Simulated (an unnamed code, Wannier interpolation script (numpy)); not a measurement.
# Ta: Hall response under strain, part 2 of 2

Aim: follow the Hall conductivities of Ta as the cell is strained.

unnamed code; PBE, plane waves, spinors with spin–orbit coupling; Wannier interpolation.

So far, spin Hall conductivity: step 4 (interpolation on dense meshes) -132; step 7 (sums over the zone) -143.

## Step 8: Self-consistent run, the unnamed code

Level of this step: PBE plane-wave DFT on spinors with spin-orbit coupling, PAW potentials (unnamed code).

The cell is changed (volume strain -0.030, counted from the unstrained cell), and the chain is run anew.

The cell differs from the one that the last finished run ended in (a 2.862 → 2.831 Å, b 2.862 → 2.831 Å, c 2.862 → 2.831 Å, α 111.1 → 109.5°, β 111.1 → 109.5°, γ 106.3 → 109.5°).

Input file input.yaml:

```yaml
crystal:
  lattice:
    - [-1.63459926, 1.63459926, 1.63459926]
    - [1.63459926, -1.63459926, 1.63459926]
    - [1.63459926, 1.63459926, -1.63459926]
  atoms:
    - { symbol: Ta, position: [0.0, 0.0, 0.0] }
kpoints:
  mp_grid: { grid: [9, 9, 9] }
  band_path:
    path:
      - [0.0, 0.0, 0.0]
      - [0.5, -0.5, 0.5]
      - [0.0, 0.0, 0.5]
      - [0.0, 0.0, 0.0]
      - [0.25, 0.25, 0.25]
      - [0.5, -0.5, 0.5]
    npoints: 15
scf:
  occupations: { method: fermi_dirac, width: 0.05 }
  n_extra_bands: 15
  max_iter: 120
hamiltonian:
  xc: pbe
magnetization:
  noncollinear: true
  spin_orbit: true
output:
  write_bands: true
  eigenvalues: true
checkpoint:
  write: ck
```

The run is started by

```bash
> dft run input.yaml --threads 2 --pin off --max-ram 5120MiB --backend cpu --events-out ev --progress --plain --runs-dir out
```

Numbers of over 12 decimals in the logs are rounded to 6 here.

The log of the run:

```text
[...]
Crystal: 1 atoms, lattice volume = 17.470 Å³
Basis set: ecut = 420 eV, 321 PW (Γ)
Bands: 28, of which v1, the nominal top of the filled ones, is band 13 counted from 1 (12 counted from 0)
Symmetry: 48 space group operations + 48 with time reversal
[...]
k-points: 35 of 729
Projection manifold: j_resolved (fully-relativistic pseudo-atomic orbitals)
[...]
k-point 0: bands = [... 9 lower, 11.2939, 19.8927, 19.8927, 19.8927, 19.8927, 20.3162, 20.3162, 23.4776, ... 11 higher]
  k-point 1: bands = [... 9 lower, 11.8502, 19.6306, 19.6306, 19.8677, 19.8677, 20.6636, 20.6636, 22.9815, ... 11 higher]
  k-point 2: bands = [... 9 lower, 13.2474, 18.8891, 18.8891, 19.2919, 19.2919, 22.2150, 22.2150, 22.7574, ... 11 higher]
  k-point 34: bands = [... 9 lower, 15.4616, 15.5284, 15.5284, 24.5055, 24.5055, 25.2789, 25.2789, 26.1939, ... 11 higher]
[key lines of the parts left out:]
SCF converged after 6 iterations
Magnetization: |M| = 0.0000 μB,  M = (+0.0000, +0.0000, +0.0000) μB
Free energy (F): -9954.778550 eV
Fermi energy:    19.333437 eV
```

Wall time 2.5 s (2 threads of Arm Neoverse V2, shared host); peak memory 0.3 GiB.

This step gave:

```yaml
fermi_energy: 19.33 eV
```

The run, held to time reversal, converged; its Fermi energy lies at 19.33 eV on this program's zero.

## Step 9: Wannier functions

The Wannier step is made anew for this run.

Trial orbitals: Ta 6s, Ta 6p and Ta 5d (18 spinor functions). The windows are counted from the Fermi energy of the run before: outer to 37.0 eV above it, frozen to 3.0 eV.

input.yaml, the sections that differ from step 8:

```yaml
kpoints:
  mp_grid: { grid: [9, 9, 9] }
checkpoint:
  read: ck
output:
  wannier:
    kmesh: [6, 6, 6]
    projections:
      - { species: Ta, l: s, shell: 6 }
      - { species: Ta, l: p, shell: 6 }
      - { species: Ta, l: d, shell: 5 }
    seedname: w
    disentanglement: { window: [11.14, 56.29], frozen_window: [11.14, 22.33] }
# crystal, scf, hamiltonian, magnetization: as in step 8
```

The log of the run:

```text
[...]
Crystal: 1 atoms, lattice volume = 17.470 Å³
Basis set: ecut = 420 eV, 321 PW (Γ)
Bands: 28, of which v1, the nominal top of the filled ones, is band 13 counted from 1 (12 counted from 0)
Symmetry: 48 space group operations + 48 with time reversal
[...]
k-points: 35 of 729
Projection manifold: j_resolved (fully-relativistic pseudo-atomic orbitals)
[...]
k-point 0: bands = [... 9 lower, 11.2939, 19.8927, 19.8927, 19.8927, 19.8927, 20.3162, 20.3162, 23.4776, ... 11 higher]
  k-point 1: bands = [... 9 lower, 11.8502, 19.6306, 19.6306, 19.8677, 19.8677, 20.6636, 20.6636, 22.9815, ... 11 higher]
  k-point 2: bands = [... 9 lower, 13.2474, 18.8891, 18.8891, 19.2919, 19.2919, 22.2150, 22.2150, 22.7575, ... 11 higher]
  k-point 34: bands = [... 9 lower, 15.4616, 15.5284, 15.5284, 24.5055, 24.5055, 25.2789, 25.2789, 26.1939, ... 11 higher]
[key lines of the parts left out:]
SCF converged after 2 iterations
Magnetization: |M| = 0.0000 μB,  M = (+0.0000, +0.0000, +0.0000) μB
Free energy (F): -9954.778550 eV
Fermi energy:    19.333443 eV
```

Wall time 9.2 s (2 threads); peak memory 0.66 GiB.

The run wrote the overlaps, projections and energies for the next step.

## Step 10: Interpolation on dense meshes

The script again builds its own model from the overlaps and sums it.

Input file berry.in:

```
seed = w
model = projections
fermi_energy = 19.33344
temperature = 100
threads = 2
electrons = 5
meshes = 36 36 36  72 72 72  108 108 108
reduce_mesh = true
outer_window = 11.14 55.67
frozen_window = 11.14 22.33
subspace_iterations = 15
spread_steps = 150
start = atomic
broadening = 0.1
bands_file = bands.tsv
path = 0 0 0  0.5 -0.5 0.5  0 0 0.5  0 0 0  0.25 0.25 0.25  0.5 -0.5 0.5
check_window = 1.5
```

The run is started by

```bash
> python berry.py berry.in
```

The log of the run:

```text
Wannier interpolation of Berry-phase quantities

 bands 44, functions 18, k-points 216 (6 6 6), neighbours 12
 states in the outer window: 28 to 34; frozen: 4 to 10
 subspace: Omega_I = 18.5613 A^2 after 15 iterations; least singular value of the projections 4.68e-02; spread descent 29 steps; share on the trial orbitals 0.9892
 total spread 30.5933 A^2
   n      centre (A)                     spread (A^2)
   1    0.0000    0.0000    0.0000     1.9638
   2    0.0000    0.0000    0.0000     1.9638
   3    0.0000    0.0000    0.0000     2.4903
   4    0.0000    0.0000    0.0000     2.4903
   5    0.0000    0.0000    0.0000     2.4908
   6    0.0000    0.0000    0.0000     2.4908
[...]
sums are averaged over 96 operations of the point group (48 with time reversal)
 Fermi level of the model for 5 electrons at 100 K: 19.2560 eV (-77 meV from the typed one)

 bands on the path within 1.5 eV of the Fermi level: miss against the run's own, r.m.s. 18.8 meV, largest 70 meV (456 levels)
 model ready after 7 s

 anomalous Hall conductivity at the Fermi level (S/cm)
   mesh            T = 0: yz          zx          xy    |  T: yz          zx          xy       seconds   points summed
   36   36   36          0.0         0.0         0.0  |         0.0         0.0         0.0      11.0     46656
   72   72   72          0.0         0.0         0.0  |         0.0         0.0         0.0       3.8     15552
  108  108  108          0.0         0.0         0.0  |         0.0         0.0         0.0      10.0     42120
 mesh 36 36 36: spin Hall z:xy x:yz y:zx    -124.0    -124.0    -124.0; orbital    4136.9    4136.9    4136.9; Nernst   0.000   0.000   0.000
 mesh 72 72 72: spin Hall z:xy x:yz y:zx    -126.6    -126.6    -126.6; orbital    4136.5    4136.5    4136.5; Nernst   0.000   0.000   0.000
 mesh 108 108 108: spin Hall z:xy x:yz y:zx    -125.2    -125.2    -125.2; orbital    4138.4    4138.4    4138.4; Nernst   0.000   0.000   0.000
 largest part removed by the averaging on the shifted mesh 36 36 36 (noise of model and mesh): ahc 0, shc 39, ohc 129

 at the Fermi level, T = 100 K: states below 5.000, density of states 1.297 /eV a cell
[...]
plasma energies xx yy zz (eV):    8.817    8.817    8.817
[...]
spin Hall conductivity ((hbar/e) S/cm); rows current, columns field
   x         0.0        0.0        0.0
             0.0        0.0     -125.2
             0.0      125.2        0.0
   y         0.0        0.0      125.2
             0.0        0.0        0.0
          -125.2        0.0        0.0
   z         0.0     -125.2        0.0
           125.2        0.0        0.0
             0.0        0.0        0.0
 orbital (atom-centred) Hall conductivity ((hbar/e) S/cm); rows current, columns field
   x         0.0        0.0        0.0
             0.0        0.0     4138.4
             0.0    -4138.4        0.0
   y         0.0        0.0    -4138.4
             0.0        0.0        0.0
          4138.4        0.0        0.0
   z         0.0     4138.4        0.0
         -4138.4        0.0        0.0
             0.0        0.0        0.0
[...]
done after 32 s
```

Run time: 33 s. Hardware: 2 threads; peak memory 0.42 GiB; 59 s of CPU time.

Counting electrons on the dense mesh moves the Fermi energy by -77 meV from the typed one; the mesh and smearing of the self-consistent run and the miss of the model all enter. All sums of the script use the moved value.

The model follows the run's bands within 1.5 eV of the Fermi energy to 19 meV r.m.s. and 70 meV at worst, inside the 50 and 400 meV that were set as limits.

On the meshes from coarse to fine the spin Hall component z:xy at 100 K reads -124, -127 and -125 (hbar/e) S/cm. The last step changes it by about 1 %, so at the Fermi energy the sum has settled for this model.

## Step 11: Trends

```csv
run,spin Hall conductivity ((hbar/e) S/cm),"miss along the path near the Fermi energy, r.m.s. (eV)",core-minutes
unstrained,-132,0.0152,1.6
axial strain +0.040,-143,0.0308,2.0
volume strain -0.030,-125,0.0188,1.5
```

The runs together, line z:xy. Table of spin Hall conductivity, z:xy by shift of the Fermi energy, zero at the neutral filling; values in (hbar/e) S/cm:

```csv
shift of the Fermi energy (eV),unstrained,axial strain +0.040,volume strain -0.030
-1.50,543,556,550
-1.40,507,451,453
-1.35,424,358,293
-1.25,152,117,76.3
-1.20,45,3.3,-21.5
-1.10,-170,-168,-216
-1.00,-271,-219,-307
-0.95,-293,-235,-331
-0.85,-292,-237,-341
-0.75,-305,-191,-353
-0.70,-320,-147,-377
-0.60,-404,-102,-496
-0.55,-488,-118,-526
-0.45,-486,-324,-442
-0.35,-245,-408,-212
-0.30,-176,-314,-153
-0.20,-121,-89.2,-112
-0.10,-119,-91,-109
-0.05,-126,-113,-115
0.00,-132,-143,-125
0.05,-144,-174,-138
0.10,-160,-208,-154
0.20,-204,-277,-201
0.30,-268,-367,-269
0.35,-311,-429,-311
0.45,-418,-613,-419
0.55,-569,-688,-565
0.60,-655,-706,-647
0.70,-840,-677,-831
0.75,-878,-712,-867
0.85,-952,-811,-939
0.95,-1019,-909,-1006
1.00,-1049,-945,-1035
1.10,-1071,-1017,-1060
1.20,-1029,-1018,-1016
1.25,-1010,-1011,-999
1.35,-976,-985,-965
1.40,-961,-984,-954
1.50,-935,-954,-930
```

The three components z:xy, x:yz and y:zx, in (ħ/e) S/cm:

```csv
run,z:xy,x:yz,y:zx
unstrained,-132,-132,-132
axial strain +0.040,-143,-268,-294
volume strain -0.030,-125,-125,-125
```

## Step 12: Results

| Property | Result |
| --- | --- |
| spin Hall conductivity z:xy, unstrained | -132 (hbar/e) S/cm |
| spin Hall conductivity z:xy, axial strain +0.040 | -143 (hbar/e) S/cm |
| spin Hall conductivity z:xy, volume strain -0.030 | -125 (hbar/e) S/cm |

The component that moves most, y:zx, spans -294 to -125 (ħ/e) S/cm over the 3 runs whose values stand, and z:xy spans -143 to -125. The key l_leaves_out is set in some of the runs alone, so the orbital Hall values in their logs rest on different operators. Some of the Wannier steps also ran the program's own minimisation, which adds to their cost and isn't used in the sums. Axial strain changes the main axis by the stated share at fixed volume. Only the intrinsic part is computed; wherever there are carriers, scattering adds side-jump and skew parts of either sign.

[Logs and program files are shortened in this print: banners, set-up blocks, solver, clock and traceback lines can be left out without a mark of their own.]

[Logs are printed without paths, hosts, clocks, repeated set-up lines and the standing remarks that a program may print on its own settings, such as how far it seeks lower states.]

[Hosts, paths, dates, database ids (printed as entryN), source tags and the programs' standing remarks are cut or masked in the printed files.]

[Where a cell is said to come from a database of computed structures, the database is the Materials Project.]

[Lattice constants of own cells that a recipe calls measured were typed without a cited source.]
